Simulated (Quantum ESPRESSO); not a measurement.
# Angle-resolved view of the (111) face of fcc Al (6-atom slab)

How far below the vacuum do the levels of the (111) face of fcc Al (6-atom slab) lie, and where along the normal do they sit?

Measurements to set the runs against:
- Work function, clean Al(111): 4.24 eV (quoted literature experimental value). Quoted in “Microstructure, Corrosion and Mechanical Properties of TiC Particles/Al-5Mg Composite Fillers for Tungsten Arc Welding of 5083 Aluminum Alloy”, 2019, pmc:6766326.

Method: DFT, PBEsol, plane waves, ultrasoft GBRV pseudopotentials, scalar-relativistic, in Quantum ESPRESSO 7.5.

### Step 1. Set-up

It takes space group Fm-3m (No. 225, cubic). Conventional cell: a = 4.050 Å, b = 4.050 Å, c = 4.050 Å, α = 90.00°, β = 90.00°, γ = 90.00°. Nearest to Al lie 12 Al at 2.86 Å.

Coordinates:

```cif
data_structure
_symmetry_space_group_name_H-M 'Fm-3m'
_symmetry_Int_Tables_number 225
_cell_length_a 4.0496
_cell_length_b 4.0496
_cell_length_c 4.0496
_cell_angle_alpha 90.000
_cell_angle_beta 90.000
_cell_angle_gamma 90.000
_cell_volume 66.41
loop_
_atom_site_label
_atom_site_type_symbol
_atom_site_symmetry_multiplicity
_atom_site_Wyckoff_symbol
_atom_site_fract_x
_atom_site_fract_y
_atom_site_fract_z
_atom_site_occupancy
Al1 Al 4 a 0.00000 0.00000 0.00000 1
```

### Step 2. The crystal that the slab is cut from

The crystal itself, as given and without relaxation, is the reference for what the surface changes.

Input file scf.in:

```
&control
  calculation = 'scf'
  prefix = 'pes'
  outdir = './tmp'
  pseudo_dir = './pp'
  tprnfor = .true.
  tstress = .true.
/
&system
  ibrav = 0
  nat = 1
  ntyp = 1
  ecutwfc = 40.0
  ecutrho = 200.0
  occupations = 'smearing'
  nbnd = 6
  smearing = 'fd'
  degauss = 0.00367
/
&electrons
  conv_thr = 6e-09
  mixing_beta = 0.5
  electron_maxstep = 120
/
ATOMIC_SPECIES
Al 26.9815 al_pbesol_v1.uspp.F.UPF
CELL_PARAMETERS angstrom
 0.000000000 2.024805000 2.024805000
 2.024805000 0.000000000 2.024805000
 2.024805000 2.024805000 0.000000000
ATOMIC_POSITIONS crystal
Al 0.000000000 0.000000000 0.000000000
K_POINTS automatic
10 10 10 0 0 0
```

Launch:

```
$ OMP_NUM_THREADS=1 mpirun -n 4 pw.x -nk 4 -in scf.in > scf.out
```

The program printed:

```text
Program PWSCF v.7.5 starts

     This program is part of the open-source Quantum ESPRESSO suite
     for quantum simulation of materials; please cite
         "P. Giannozzi et al., J. Phys.:Condens. Matter 21 395502 (2009);
         "P. Giannozzi et al., J. Phys.:Condens. Matter 29 465901 (2017);
         "P. Giannozzi et al., J. Chem. Phys. 152 154105 (2020);
          URL
     in publications or presentations arising from this work. More details at

     Parallel version (MPI & OpenMP), running on       4 processor cores
     Number of MPI processes:                 4
     Threads/MPI process:                     1

     MPI processes distributed on     1 nodes
     144760 MiB available memory on the printing compute node when the environment starts

     Current dimensions of program PWSCF are:
     Max number of different atomic species (ntypx) = 10
     Max number of k-points (npk) =  40000
     Max angular momentum in pseudopotentials (lmaxx) =  4
     Message from routine setup:
     using ibrav=0 with symmetry is DISCOURAGED, use correct ibrav instead

     K-points division:     npool     =       4
     Subspace diagonalization in iterative solution of the eigenvalue problem:
     a serial algorithm will be used

     G-vector sticks info
     --------------------
     sticks:   dense  smooth     PW     G-vecs:    dense   smooth      PW
     Sum         409     313    109                 5329     3839     749

     Using Slab Decomposition

     bravais-lattice index     =            0
     lattice parameter (alat)  =       5.4112  a.u.
     unit-cell volume          =     112.0408 (a.u.)^3
     number of atoms/cell      =            1
     number of atomic types    =            1
     number of electrons       =         3.00
     number of Kohn-Sham states=            6
     kinetic-energy cutoff     =      40.0000  Ry
     charge density cutoff     =     200.0000  Ry
     scf convergence threshold =      6.0E-09
     mixing beta               =       0.5000
     number of iterations used =            8  plain     mixing
     Exchange-correlation= SLA  PW   PSX  PSC
                           (   1   4  10   8   0   0   0)

     celldm(1)=   5.411243  celldm(2)=   0.000000  celldm(3)=   0.000000
     celldm(4)=   0.000000  celldm(5)=   0.000000  celldm(6)=   0.000000

     crystal axes: (cart. coord. in units of alat)
               a(1) = (   0.000000   0.707107   0.707107 )
               a(2) = (   0.707107   0.000000   0.707107 )
               a(3) = (   0.707107   0.707107   0.000000 )

     reciprocal axes: (cart. coord. in units 2 pi/alat)
               b(1) = ( -0.707107  0.707107  0.707107 )
               b(2) = (  0.707107 -0.707107  0.707107 )
               b(3) = (  0.707107  0.707107 -0.707107 )

     PseudoPot. # 1 for Al read from file:
     ./pp/al_pbesol_v1.uspp.F.UPF
     Pseudo is Ultrasoft + core correction, Zval =  3.0
     Generated by new atomic code, or converted to UPF format
     Using radial grid of  893 points,  3 beta functions with:
                l(1) =   0
                l(2) =   1
                l(3) =   2
     Q(r) pseudized with  8 coefficients,  rinner =    0.900   0.900   0.900
                                                       0.900   0.900

     atomic species   valence    mass     pseudopotential
     Al                3.00    26.98150     Al( 1.00)

     48 Sym. Ops., with inversion, found

   Cartesian axes

     site n.     atom                  positions (alat units)
         1        Al     tau(   1) = (   0.0000000   0.0000000   0.0000000  )

     number of k points=    47  Fermi-Dirac smearing, width (Ry)=  0.0037
                       cart. coord. in units 2pi/alat
        k(    1) = (   0.0000000   0.0000000   0.0000000), wk =   0.0020000
        k(    2) = (   0.0707107   0.0707107  -0.0707107), wk =   0.0160000
        k(    3) = (   0.1414214   0.1414214  -0.1414214), wk =   0.0160000
        k(    4) = (   0.2121320   0.2121320  -0.2121320), wk =   0.0160000
        k(    5) = (   0.2828427   0.2828427  -0.2828427), wk =   0.0160000
        k(    6) = (  -0.3535534  -0.3535534   0.3535534), wk =   0.0080000
        k(    7) = (   0.1414214  -0.0000000   0.0000000), wk =   0.0120000
        k(    8) = (   0.2121320   0.0707107  -0.0707107), wk =   0.0480000
        k(    9) = (   0.2828427   0.1414214  -0.1414214), wk =   0.0480000
        k(   10) = (   0.3535534   0.2121320  -0.2121320), wk =   0.0480000
        k(   11) = (  -0.2828427  -0.4242641   0.4242641), wk =   0.0480000
        k(   12) = (  -0.2121320  -0.3535534   0.3535534), wk =   0.0480000
        k(   13) = (  -0.1414214  -0.2828427   0.2828427), wk =   0.0480000
        k(   14) = (  -0.0707107  -0.2121320   0.2121320), wk =   0.0480000
        k(   15) = (   0.0000000  -0.1414214   0.1414214), wk =   0.0240000
        k(   16) = (   0.2828427  -0.0000000   0.0000000), wk =   0.0120000
[...]
k(   40) = (   0.0000000  -0.2828427   0.4242641), wk =   0.0480000
        k(   41) = (  -0.1414214  -0.5656854   0.7071068), wk =   0.0480000
        k(   42) = (  -0.0707107  -0.4949747   0.6363961), wk =   0.0960000
        k(   43) = (  -0.0000000  -0.4242641   0.5656854), wk =   0.0480000
        k(   44) = (  -0.7071068   0.1414214   0.0000000), wk =   0.0240000
        k(   45) = (  -0.1414214  -0.4242641   0.7071068), wk =   0.0480000
        k(   46) = (  -0.0707107  -0.3535534   0.6363961), wk =   0.0480000
        k(   47) = (  -0.7071068   0.2828427   0.0000000), wk =   0.0240000

     Dense  grid:     5329 G-vectors     FFT dimensions: (  25,  25,  25)

     Smooth grid:     3839 G-vectors     FFT dimensions: (  24,  24,  24)

     Estimated max dynamical RAM per process >       5.79 MB

     Estimated total dynamical RAM >      19.27 MB

     Initial potential from superposition of free atoms

     starting charge       2.9976, renormalised to       3.0000
     Starting wfcs are    4 randomized atomic wfcs +    2 random wfcs

     total cpu time spent up to now is        0.5 secs

     per-process dynamical memory:     8.7 Mb

     Self-consistent Calculation

     iteration #  1     ecut=    40.00 Ry     beta= 0.50
     Davidson diagonalization with overlap
     ethr =  1.00E-02,  avg # of iterations =  5.4

     Threshold (ethr) on eigenvalues was too large:
     Diagonalizing with lowered threshold

     Davidson diagonalization with overlap
     ethr =  2.02E-04,  avg # of iterations =  2.4

     total cpu time spent up to now is        0.6 secs

     total energy              =      -6.66322825 Ry
     estimated scf accuracy    <       0.00603901 Ry

     iteration #  2     ecut=    40.00 Ry     beta= 0.50
     Davidson diagonalization with overlap
     ethr =  2.01E-04,  avg # of iterations =  1.0

     total cpu time spent up to now is        0.6 secs

     total energy              =      -6.66281593 Ry
     estimated scf accuracy    <       0.00122651 Ry

     iteration #  3     ecut=    40.00 Ry     beta= 0.50
     Davidson diagonalization with overlap
     ethr =  4.09E-05,  avg # of iterations =  1.4

     total cpu time spent up to now is        0.6 secs

     total energy              =      -6.66286854 Ry
     estimated scf accuracy    <       0.00000312 Ry

     iteration #  4     ecut=    40.00 Ry     beta= 0.50
     Davidson diagonalization with overlap
     ethr =  1.04E-07,  avg # of iterations =  3.8

     total cpu time spent up to now is        0.7 secs

     total energy              =      -6.66286967 Ry
     estimated scf accuracy    <       0.00000001 Ry

     iteration #  5     ecut=    40.00 Ry     beta= 0.50
     Davidson diagonalization with overlap
     ethr =  3.95E-10,  avg # of iterations =  2.4

     total cpu time spent up to now is        0.7 secs

     End of self-consistent calculation

          k = 0.0000 0.0000 0.0000 (   531 PWs)   bands (ev):

    -3.3378  20.3528  20.3529  21.5758  21.5758  21.5758

          k = 0.0707 0.0707-0.0707 (   495 PWs)   bands (ev):

    -3.0672  17.0458  19.5728  19.5728  22.3278  22.7411

          k = 0.1414 0.1414-0.1414 (   489 PWs)   bands (ev):

    -2.2578  13.0856  18.8055  18.8055  22.0685  23.2004

          k = 0.2121 0.2121-0.2121 (   483 PWs)   bands (ev):

    -0.9177   9.4130  18.4524  18.4524  21.5149  21.5149

          k = 0.2828 0.2828-0.2828 (   477 PWs)   bands (ev):

     0.9397   6.1368  18.5415  18.5415  20.0956  20.0956

          k =-0.3536-0.3536 0.3536 (   476 PWs)   bands (ev):

     3.1855   3.4154  18.9819  18.9819  19.2057  19.2057

          k = 0.1414-0.0000 0.0000 (   495 PWs)   bands (ev):

    -2.9771  18.1778  18.1779  18.5394  20.7998  23.5783

          k = 0.2121 0.0707-0.0707 (   495 PWs)   bands (ev):

    -2.3476  14.5455  17.2070  18.6193  20.8989  21.7706

          k = 0.2828 0.1414-0.1414 (   487 PWs)   bands (ev):

    -1.1849  10.8008  16.6855  18.2803  18.9729  23.6930

          k = 0.3536 0.2121-0.2121 (   481 PWs)   bands (ev):

     0.4991   7.4012  16.6189  17.3305  18.2684  22.7495

          k =-0.2828-0.4243 0.4243 (   477 PWs)   bands (ev):

     2.6830   4.4296  16.1422  17.0087  18.7056  21.6336

          k =-0.2121-0.3536 0.3536 (   475 PWs)   bands (ev):

     1.9026   5.3668  15.4239  17.8525  19.6091  20.9532

          k =-0.1414-0.2828 0.2828 (   484 PWs)   bands (ev):

    -0.1191   8.4846  15.1857  19.1309  20.7309  20.9609

          k =-0.0707-0.2121 0.2121 (   483 PWs)   bands (ev):

    -1.6311  11.9907  15.4440  20.6011  21.1373  22.7024

          k = 0.0000-0.1414 0.1414 (   493 PWs)   bands (ev):

    -2.6171  15.4743  16.4979  21.0488  21.8563  23.1352

          k = 0.2828-0.0000 0.0000 (   480 PWs)   bands (ev):

    -1.8995  16.0629  16.0629  16.2284  18.4281  19.3204

          k = 0.3536 0.0707-0.0707 (   481 PWs)   bands (ev):

[...]
k = 0.4243 0.1414-0.1414 (   475 PWs)   bands (ev):

[...]
k =-0.2121-0.4950 0.4950 (   477 PWs)   bands (ev):

[...]
k =-0.1414-0.4243 0.4243 (   471 PWs)   bands (ev):

[...]
k =-0.0707-0.3536 0.3536 (   484 PWs)   bands (ev):

[...]
k = 0.0000-0.2828 0.2828 (   485 PWs)   bands (ev):

[...]
k = 0.4243 0.0000-0.0000 (   480 PWs)   bands (ev):

[...]
k = 0.4950 0.0707-0.0707 (   475 PWs)   bands (ev):

[...]
k =-0.1414-0.5657 0.5657 (   476 PWs)   bands (ev):

[...]
k =-0.0707-0.4950 0.4950 (   471 PWs)   bands (ev):

[...]
k =-0.0000-0.4243 0.4243 (   484 PWs)   bands (ev):

[...]
k = 0.5657-0.0000 0.0000 (   468 PWs)   bands (ev):

[...]
k =-0.0707-0.6364 0.6364 (   469 PWs)   bands (ev):

[...]
k = 0.0000-0.5657 0.5657 (   474 PWs)   bands (ev):

[...]
k =-0.7071 0.0000 0.0000 (   468 PWs)   bands (ev):

[...]
k = 0.2828 0.1414 0.0000 (   480 PWs)   bands (ev):

[...]
k = 0.3536 0.2121-0.0707 (   480 PWs)   bands (ev):

[...]
k =-0.2828-0.4243 0.5657 (   476 PWs)   bands (ev):

[...]
k =-0.2121-0.3536 0.4950 (   474 PWs)   bands (ev):

[...]
k = 0.4243 0.1414-0.0000 (   471 PWs)   bands (ev):

[...]
k =-0.2121-0.4950 0.6364 (   474 PWs)   bands (ev):

[...]
k =-0.1414-0.4243 0.5657 (   481 PWs)   bands (ev):

[...]
k =-0.0707-0.3536 0.4950 (   478 PWs)   bands (ev):

[...]
k = 0.0000-0.2828 0.4243 (   482 PWs)   bands (ev):

[...]
k =-0.1414-0.5657 0.7071 (   475 PWs)   bands (ev):

[...]
k =-0.0707-0.4950 0.6364 (   481 PWs)   bands (ev):

[...]
k =-0.0000-0.4243 0.5657 (   475 PWs)   bands (ev):

     5.4120   6.5243   7.9614  12.3487  19.0149  25.0437

          k =-0.7071 0.1414 0.0000 (   476 PWs)   bands (ev):

     5.1868   6.5317  10.1961  11.5820  16.8447  18.9070

          k =-0.1414-0.4243 0.7071 (   487 PWs)   bands (ev):

     3.7078   8.1945   9.5746  10.7925  21.4302  22.6418

          k =-0.0707-0.3536 0.6364 (   478 PWs)   bands (ev):

     5.8522   6.0818   9.3916   9.9820  22.3242  22.8213

          k =-0.7071 0.2828 0.0000 (   476 PWs)   bands (ev):

     6.1901   7.5183   7.8608   9.4199  21.1157  22.5435

     the Fermi energy is     7.9149 ev

!    total energy              =      -6.66286968 Ry
     estimated scf accuracy    <          2.4E-09 Ry
     smearing contrib. (-TS)   =      -0.00054294 Ry
     internal energy E=F+TS    =      -6.66232674 Ry

     The total energy is F=E-TS. E is the sum of the following terms:
     one-electron contribution =       2.96998160 Ry
     hartree contribution      =       0.00802453 Ry
     xc contribution           =      -4.24824798 Ry
     ewald contribution        =      -5.39208489 Ry

     convergence has been achieved in   5 iterations

     Forces acting on atoms (cartesian axes, Ry/au):

     atom    1 type  1   force =     0.00000000    0.00000000    0.00000000

     Total force =     0.000000     Total SCF correction =     0.000000

     Computing stress (Cartesian axis) and pressure

          total   stress  (Ry/bohr**3)                   (kbar)     P=      -20.53
  -0.00013955   0.00000000   0.00000000          -20.53        0.00        0.00
   0.00000000  -0.00013955   0.00000000            0.00      -20.53        0.00
   0.00000000   0.00000000  -0.00013955            0.00        0.00      -20.53

     XML data file, charge density, pseudopotentials, collected wavefunctions

     Called by init_run:

     Called by electrons:

     Called by c_bands:

     Called by *egterg:

     Called by h_psi:
                                        0.00s GPU  (     303 calls)

     General routines

     Parallel routines

=------------------------------------------------------------------------------=
   JOB DONE.
=------------------------------------------------------------------------------=
```

Wall time 1.4 s (4 MPI ranks of Intel Xeon 6975P-C (Granite Rapids), shared host); 4.8 s of CPU time.

This step gave:

* free energy: -90.6530 eV
* Fermi energy: 7.915 eV
* pressure: -2.053 GPa

The run ends at a pressure of -2.05 GPa.

(Part 1 of 5 ends here.)

[Logs are printed without paths, hosts, clocks, repeated set-up lines and the standing remarks that a program may print on its own settings, such as how far it seeks lower states.]

[Hosts, paths, dates, database ids (printed as entryN), source tags and the programs' standing remarks are cut or masked in the printed files.]

[Maps of the electrostatic potential energy from the unnamed code leave out the sawtooth potential of an applied field or a dipole correction, so their vacuum need not be flat; work functions include it.]
